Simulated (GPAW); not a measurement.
## SnO2 (Cassiterite): accuracy against cost in an optics calculation

Aim: the k-mesh of the sum at mesh points that the static response and the spectrum of SnO2 (Cassiterite) need.

Program: GPAW 26.7.0. Level of theory: DFT, PBE, plane-wave PAW (GPAW data sets), scalar-relativistic, RPA, optical limit. Results are calculated unless marked as measured.

## (1) The structure

Symmetry: P4_2/mnm, No. 136, tetragonal system. Conventional cell: a = 4.738 Å, b = 4.738 Å, c = 3.187 Å, α = 90.00°, β = 90.00°, γ = 90.00°. Sn has 6 O at 2.05 to 2.06 Å nearest. Nearest to O lie 3 Sn at 2.05 to 2.06 Å. Farther neighbours and most contacts between anions are not listed.

Coordinates:

```
Sn O
1.0
     4.73800    0.00000    0.00000
     0.00000    4.73800    0.00000
     0.00000    0.00000    3.18650
Sn O
2 4
Direct
  0.50000 0.50000 0.50000
  0.00000 0.00000 0.00000
  0.80710 0.19290 0.50000
  0.69290 0.69290 0.00000
  0.19290 0.80710 0.50000
  0.30710 0.30710 0.00000
```

## (2) Ground state

The self-consistent density comes first; it also tells whether there is a gap, which decides the occupations and the need for a Drude term.

Contents of gs.py:

```python
from ase import Atoms
from ase.dft.bandgap import bandgap
from gpaw import GPAW, PW, FermiDirac

atoms = Atoms(['Sn', 'Sn', 'O', 'O', 'O', 'O'],
              cell=[[4.738000000000, 0.000000000000, 0.000000000000],
                    [0.000000000000, 4.738000000000, 0.000000000000],
                    [0.000000000000, 0.000000000000, 3.186500000000]],
              scaled_positions=[[0.500000000000, 0.500000000000, 0.500000000000],
                                [0.000000000000, 0.000000000000, 0.000000000000],
                                [0.807100000000, 0.192900000000, 0.500000000000],
                                [0.692900000000, 0.692900000000, 0.000000000000],
                                [0.192900000000, 0.807100000000, 0.500000000000],
                                [0.307100000000, 0.307100000000, 0.000000000000]],
              pbc=[True, True, True])
atoms.calc = GPAW(mode=PW(550), xc='PBE', kpts={'size': (5, 5, 8), 'gamma': True},
                  occupations=FermiDirac(0.05), maxiter=150, txt='gs.txt')
print('energy (eV)', atoms.get_potential_energy())
print('Fermi level (eV)', atoms.calc.get_fermi_level())
print('valence electrons', atoms.calc.get_number_of_electrons())
print('gap (eV)', bandgap(atoms.calc, output=None)[0])
print('direct gap (eV)', bandgap(atoms.calc, direct=True, output=None)[0])
atoms.calc.write('gs.gpw')
```

Launch:

```bash
OMP_NUM_THREADS=1 python gs.py
```

Numbers of over 12 decimals in the logs are rounded to 6 here.

Output:

```text
__  _  _
 | _ |_)|_||  |
 |__||  | ||/\| - 26.7.0

Versions:
  Python: 3.12.14
  ASE:    3.29.0
  Numpy:  2.5.5
  Scipy:  1.18.1
  Libxc:  7.0.0

Input parameters:
  mode=PW(ecut=550.0),
  kpts=MonkhorstPack(size=(5, 5, 8), gamma=True),
  maxiter=150,
  occupations=Occupations(name='fermi-dirac', width=0.05, fixmagmom=False),
  xc=XC(name='PBE')

Diagonalizing LCAO Hamiltonian
Converting LCAO to pw mode
[...]
|         18 |         2.987 |     2.000 |
|         19 |         4.039 |     2.000 |
[...]
|         32 |        18.218 |     0.000 |
|         33 |        21.426 |     0.000 |

Gap: 1.293 eV
Transition (v -> c):
  (s=0, k=0, n=25, [0.00, 0.00, 0.00]) -> (s=0, k=0, n=26, [0.00, 0.00, 0.00])
No difference between direct/indirect transitions

--- standard output ---
energy (eV) -38.000950
Fermi level (eV) 6.738419
valence electrons 52.0
gap (eV) 1.292863
direct gap (eV) 1.292863
[key lines of the parts left out:]
Converged in 10 steps
Free energy:     -38.000950
dipole moment: (-15.483701, -15.483701, -28.307407)  # |e|*Ang
```

The job ended after 65 s (1 thread of Arm Neoverse V1, shared host; peak memory 0.22 GiB).

There is a gap, 1.29 eV on this mesh (points off the mesh can give less), so no carriers' term is needed.

## (3) Bands for the response

At the fixed density, many empty bands are solved on the mesh of the response, since the spectrum sums over them.

Contents of nscf.py:

```python
from ase.dft.bandgap import bandgap
from gpaw import GPAW, FermiDirac

calc = GPAW('gs.gpw').fixed_density(kpts={'size': (7, 7, 10), 'gamma': True}, nbands=72, convergence={'bands': 66},
                                    occupations=FermiDirac(0.001), txt='nscf.txt')
print('gap (eV)', bandgap(calc, output=None)[0])
print('direct gap (eV)', bandgap(calc, direct=True, output=None)[0])
print('top band over the Fermi level (eV)', min(calc.get_eigenvalues(kpt=k)[65] for k in range(len(calc.get_ibz_k_points()))) - calc.get_fermi_level())
calc.write('full.gpw', mode='all')
```

Launch:

```bash
OMP_NUM_THREADS=1 python nscf.py
```

Output:

```text
Diagonalizing LCAO Hamiltonian
Converting LCAO to pw mode
convergence criteria:
- Maximum integral of absolute [eigenst]ate change: 4e-08 eV^2 / valence electron
maximum number of iterations: 150

SCF iterations
|iter     |      energy | eigst |  dens |
|iter:   1||             | +3.36 |       |
|iter:   2||             | +2.13 |       |
|iter:   3||             | +1.08 |       |
[...]
|iter:  21||             | -6.96 |       |
|iter:  22||             | -7.27 |       |
|iter:  23||             | -7.54c|       |
SCF steps: 23
  __  _  _
 | _ |_)|_||  |
 |__||  | ||/\| - 26.7.0

Versions:
  Python: 3.12.14
  ASE:    3.29.0
  Numpy:  2.5.5
  Scipy:  1.18.1
  Libxc:  7.0.0

Input parameters:
  mode=PW(ecut=550.0),
  convergence={'bands': 66},
  gpts=array([27, 27, 18]),
  kpts=MonkhorstPack(size=(7, 7, 10), gamma=True),
  maxiter=150,
  nbands=72,
  occupations=Occupations(name='fermi-dirac', width=0.001, fixmagmom=False),
  parallel={},
  xc=XC(name='PBE')

--- standard output ---
gap (eV) 1.292863
direct gap (eV) 1.292863
top band over the Fermi level (eV) 33.416282
```

Wall time 9.8 min (1 thread); peak memory 0.45 GiB.

## (4) Dielectric function, RPA

Transitions between filled and empty bands, summed over the zone, give the optical response, so mesh, band count and broadening shape it.

The induced potential is part of this response.

Contents of df.py:

```python
from gpaw.response.df import DielectricFunction

df = DielectricFunction('full.gpw', frequencies={'type': 'nonlinear', 'domega0': 0.03, 'omega2': 8},
                        ecut=70,
                        eta=0.12,
                        nbands=66,
                        txt='df.txt')
for direction in ['x', 'z']:
    df.get_dielectric_function(xc='RPA', direction=direction, filename=f'df_{direction}.csv')
```

Launch:

```bash
OMP_NUM_THREADS=1 python df.py
```

Output:

```text
Using integrator: PointIntegrator
NonLinearFrequencyDescriptor(from 0.000 to 57.539 eV, 483 points)
Nonperiodic BCs:  [False False False]
Using integrator: PointIntegrator
NonLinearFrequencyDescriptor(from 0.000 to 57.539 eV, 483 points)
Nonperiodic BCs:  [False False False]

Calculating chi0 body with:
    Ground state adapter containing:
    Number of spins: 1
    Number of kpoints: 490
    Number of irreducible kpoints: 96
    Number of completely occupied states: 26
    Number of partially occupied states: 26

    Linear response parametrization:
    q_c: [0.0, 0.0, 0.0]
[...]
Calculating chi0 optical extensions with:
    Ground state adapter containing:
    Number of spins: 1
    Number of kpoints: 490
    Number of irreducible kpoints: 96
    Number of completely occupied states: 26
    Number of partially occupied states: 26

    Linear response parametrization:
    Number of frequency points: 483
    Planewave cutoff: 70.0
    Number of bands: 66
    Number of planewaves: 97
    Broadening (eta): 0.12
Integrating chi0 head and wings.

Symmetries of q_c:
    Direct symmetries (Uq -> q): 8
    Indirect symmetries (TUq -> q): 0
In total 8 allowed symmetries.

96 groups of equivalent kpoints. 80.408163% reduction.

Integral kind: spectral function wings
```

Wall time 70 s (1 thread); peak memory 0.47 GiB.

Sum at mesh points, not converged in k; values under the direct gap are tails of Lorentzian lines. Im ε against photon energy; read off at these points:

| photon energy (eV) | E ∥ x | E ∥ z |
| --- | --- | --- |
| 0.000 | 0 | 0 |
| 0.250 | 0.00568 | 0.00395 |
| 0.500 | 0.0118 | 0.00801 |
| 0.750 | 0.0189 | 0.0123 |
| 1.000 | 0.0280 | 0.0171 |
| 1.250 | 0.0413 | 0.0224 |
| 1.500 | 0.0651 | 0.0288 |
| 1.750 | 0.130 | 0.0367 |
| 2.000 | 0.506 | 0.0472 |
| 2.250 | 0.370 | 0.0631 |
| 2.500 | 0.721 | 0.0931 |
| 2.750 | 0.954 | 0.151 |
| 3.000 | 1.33 | 0.412 |
| 3.250 | 1.11 | 0.950 |
| 3.500 | 1.02 | 0.709 |
| 3.750 | 1.07 | 1.07 |
| 4.000 | 1.34 | 1.75 |
| 4.250 | 1.51 | 1.24 |
| 4.500 | 1.23 | 1.95 |
| 4.750 | 1.25 | 1.64 |
| 4.934 | 1.70 | 1.80 |
| 5.000 | 1.65 | 1.73 |
| 5.250 | 1.35 | 2.38 |
| 5.500 | 1.52 | 2.04 |
| 5.750 | 2.10 | 2.60 |
| 6.000 | 2.56 | 2.16 |
| 6.250 | 2.60 | 2.48 |
| 6.500 | 3.18 | 3.49 |
| 6.750 | 3.83 | 3.87 |
| 6.930 | 4.03 | 3.03 |
| 7.000 | 3.85 | 2.97 |
| 7.250 | 3.59 | 3.19 |
| 7.500 | 2.77 | 3.77 |
| 7.750 | 2.50 | 5.23 |
| 8.000 | 2.26 | 5.75 |
| 8.250 | 2.65 | 6.18 |
| 8.500 | 2.41 | 6.87 |
| 8.750 | 2.58 | 7.74 |
| 8.831 | 2.89 | 8.16 |
| 9.000 | 3.33 | 7.36 |
| 9.088 | 3.37 | 6.53 |
| 9.250 | 3.08 | 4.67 |
| 9.500 | 3.36 | 3.98 |
| 9.750 | 4.53 | 5.01 |
| 9.820 | 4.55 | 5.26 |
| 10.000 | 3.94 | 4.92 |
| 10.250 | 3.23 | 4.07 |
| 10.500 | 3.08 | 4.03 |
| 10.750 | 2.84 | 2.83 |
| 11.000 | 2.97 | 2.68 |
| 11.250 | 2.33 | 2.67 |
| 11.500 | 2.47 | 2.48 |
| 11.633 | 2.68 | 2.49 |
| 11.750 | 2.61 | 2.26 |
| 12.000 | 2.14 | 1.52 |
| 12.250 | 2.14 | 1.57 |
| 12.500 | 2.09 | 1.89 |
| 12.750 | 2.18 | 2.14 |
| 13.000 | 2.36 | 2.12 |
| 13.250 | 2.56 | 2.25 |
| 13.500 | 2.67 | 2.45 |
| 13.750 | 2.95 | 2.97 |

The most distinct maxima of the Im ε (E ∥ x) lie at 3.06, 6.93 and 9.82 eV, the highest at 9.82 eV. 

## (5) K-mesh of the sum at mesh points

A plain sum over mesh points converges slowly, because sharp features of the joint density of states are sampled at few places.

df.py: that of step 4 with these lines changed.

```diff
@@ -7,3 +7,3 @@
                         txt='df.txt')
-for direction in ['x', 'z']:
+for direction in ['x']:
     df.get_dielectric_function(xc='RPA', direction=direction, filename=f'df_{direction}.csv')
```

Each run of this series follows a band step on its own mesh, and only the first axis is run.

| k-mesh of the sum at mesh points | electronic dielectric constant ε∞ along x | against the last (%) | curve against the last (%) | time | memory (GiB) |
| --- | --- | --- | --- | --- | --- |
| 3×3×4 | 4.697 | +13.82 | 36.1 | 86 s | 0.45 |
| 4×4×5 | 4.313 | +4.50 | 19.7 | 2.6 min | 0.45 |
| 4×4×6 | 4.272 | +3.51 | 17.4 | 3.3 min | 0.45 |
| 5×5×8 | 4.173 | +1.10 | 11.6 | 5.2 min | 0.46 |
| 6×6×9 | 4.144 | +0.41 | 7.6 | 7.8 min | 0.46 |
| 7×7×10 | 4.132 | +0.12 | 7.9 | 11 min | 0.47 |
| 8×8×12 | 4.127 | +0.00 | 0.0 | 17 min | 0.48 |

The curve's departure is the area between Im ε of a run and of the last, over the area under the last, as far as both reach. Times are for 1 thread of Arm Neoverse V1, shared host, the bands' step included.

The Im ε has structure finer than the step of the table below, so its rows give means over 0.25 eV, whole bins alone (the curve runs from 0 to 14.0 eV). Peaks (eV: height): 3×3×4 2.095: 7.36, 5.665: 4.30, 6.820: 4.72, 8.269: 3.60, 9.416: 6.19, 10.235: 4.72, 12.181: 2.81; 5×5×8 2.058: 1.39, 2.978: 2.02, 3.636: 2.03, 5.077: 2.05, 6.820: 3.87, 8.392: 2.80, 9.350: 4.19; 8×8×12 3.807: 1.50, 7.041: 4.16, 9.752: 4.05.

The runs together. The Im ε by photon energy; means over each step:

| photon energy (eV) | 3×3×4 | 5×5×8 | 8×8×12 |
| --- | --- | --- | --- |
| 0.25 | 0.0156 | 0.00652 | 0.00559 |
| 0.50 | 0.0337 | 0.0136 | 0.0116 |
| 0.75 | 0.0580 | 0.0223 | 0.0185 |
| 1.00 | 0.0964 | 0.0341 | 0.0273 |
| 1.25 | 0.169 | 0.0532 | 0.0398 |
| 1.50 | 0.347 | 0.0935 | 0.0617 |
| 1.75 | 1.06 | 0.235 | 0.120 |
| 2.00 | 5.17 | 0.998 | 0.362 |
| 2.25 | 3.10 | 0.636 | 0.443 |
| 2.50 | 0.679 | 0.299 | 0.882 |
| 2.75 | 0.306 | 0.652 | 1.02 |
| 3.00 | 0.214 | 1.64 | 1.12 |
| 3.25 | 0.211 | 0.724 | 0.964 |
| 3.50 | 0.318 | 1.25 | 1.23 |
| 3.75 | 1.04 | 1.58 | 1.42 |
| 4.00 | 2.09 | 1.28 | 1.10 |
| 4.25 | 0.655 | 0.891 | 1.16 |
| 4.50 | 0.694 | 1.03 | 1.45 |
| 4.75 | 1.40 | 1.48 | 1.34 |
| 5.00 | 1.25 | 1.98 | 1.36 |
| 5.25 | 1.25 | 1.67 | 1.62 |
| 5.50 | 2.55 | 1.31 | 1.50 |
| 5.75 | 3.82 | 1.60 | 1.90 |
| 6.00 | 1.91 | 2.46 | 2.64 |
| 6.25 | 2.46 | 3.24 | 2.87 |
| 6.50 | 3.53 | 3.03 | 3.04 |
| 6.75 | 4.33 | 3.58 | 3.46 |
| 7.00 | 3.09 | 3.44 | 4.00 |
| 7.25 | 2.54 | 3.70 | 3.54 |
| 7.50 | 2.48 | 3.44 | 2.87 |
| 7.75 | 2.37 | 2.53 | 2.60 |
| 8.00 | 3.21 | 2.07 | 2.41 |
| 8.25 | 3.30 | 2.46 | 2.33 |
| 8.50 | 2.03 | 2.46 | 2.41 |
| 8.75 | 1.75 | 2.11 | 2.74 |
| 9.00 | 1.95 | 3.24 | 2.99 |
| 9.25 | 3.64 | 4.00 | 3.44 |
| 9.50 | 5.27 | 3.72 | 3.77 |
| 9.75 | 3.94 | 3.80 | 3.98 |
| 10.00 | 3.49 | 3.65 | 3.65 |
| 10.25 | 4.55 | 3.39 | 3.50 |
| 10.50 | 3.97 | 3.17 | 3.14 |
| 10.75 | 3.27 | 2.90 | 3.04 |
| 11.00 | 1.92 | 2.96 | 2.83 |
| 11.25 | 1.41 | 2.34 | 2.33 |
| 11.50 | 1.57 | 2.43 | 2.47 |
| 11.75 | 2.20 | 2.57 | 2.48 |
| 12.00 | 2.42 | 2.33 | 2.27 |
| 12.25 | 2.64 | 2.00 | 2.11 |
| 12.50 | 2.52 | 2.26 | 2.15 |
| 12.75 | 2.68 | 2.10 | 2.17 |
| 13.00 | 2.27 | 2.17 | 2.35 |
| 13.25 | 1.95 | 2.60 | 2.55 |
| 13.50 | 2.57 | 2.83 | 2.68 |
| 13.75 | 2.78 | 2.94 | 2.94 |

From 6×6×9 on, the result stays within 1 % of the last run, at 47 % of its time. The curve still moves by 8 % between the last two runs.

## (6) Outcome

```json
{
  "k-mesh of the sum at mesh points": "6×6×9 (4.144, 7.8 min)"
}
```

What this shows: Settings that hold the static response within 1 %: k-mesh of the sum at mesh points: 6×6×9. The cheapest run is off by 13.8 %. The other settings weren't varied here. Convergence concerns the numerics only. Excitons and phonon-assisted transitions are missing; PBE gaps are as a rule too small, which pulls the onset down and ε∞ up. Spin-orbit coupling is left out although heavy atoms are present. In this version of GPAW the matrix elements of the optical limit are incomplete, which can lower ε − 1 by up to a tenth where first-row anions or d states rule, and shift it by more in d metals. In the base run the sum runs over mesh points 0.20 Å⁻¹ apart with no interpolation, so peaks are partly noise of the mesh; over so small a direct gap single mesh points weigh heavily, so ε∞, n and their changes from run to run can be far off.

[Machine, clock and banner lines and Python warnings are left out of the logs.]

[Logs are printed without paths, hosts, clocks, repeated set-up lines and the standing remarks that a program may print on its own settings, such as how far it seeks lower states.]

[Hosts, paths, dates, database ids (printed as entryN), source tags and the programs' standing remarks are cut or masked in the printed files.]
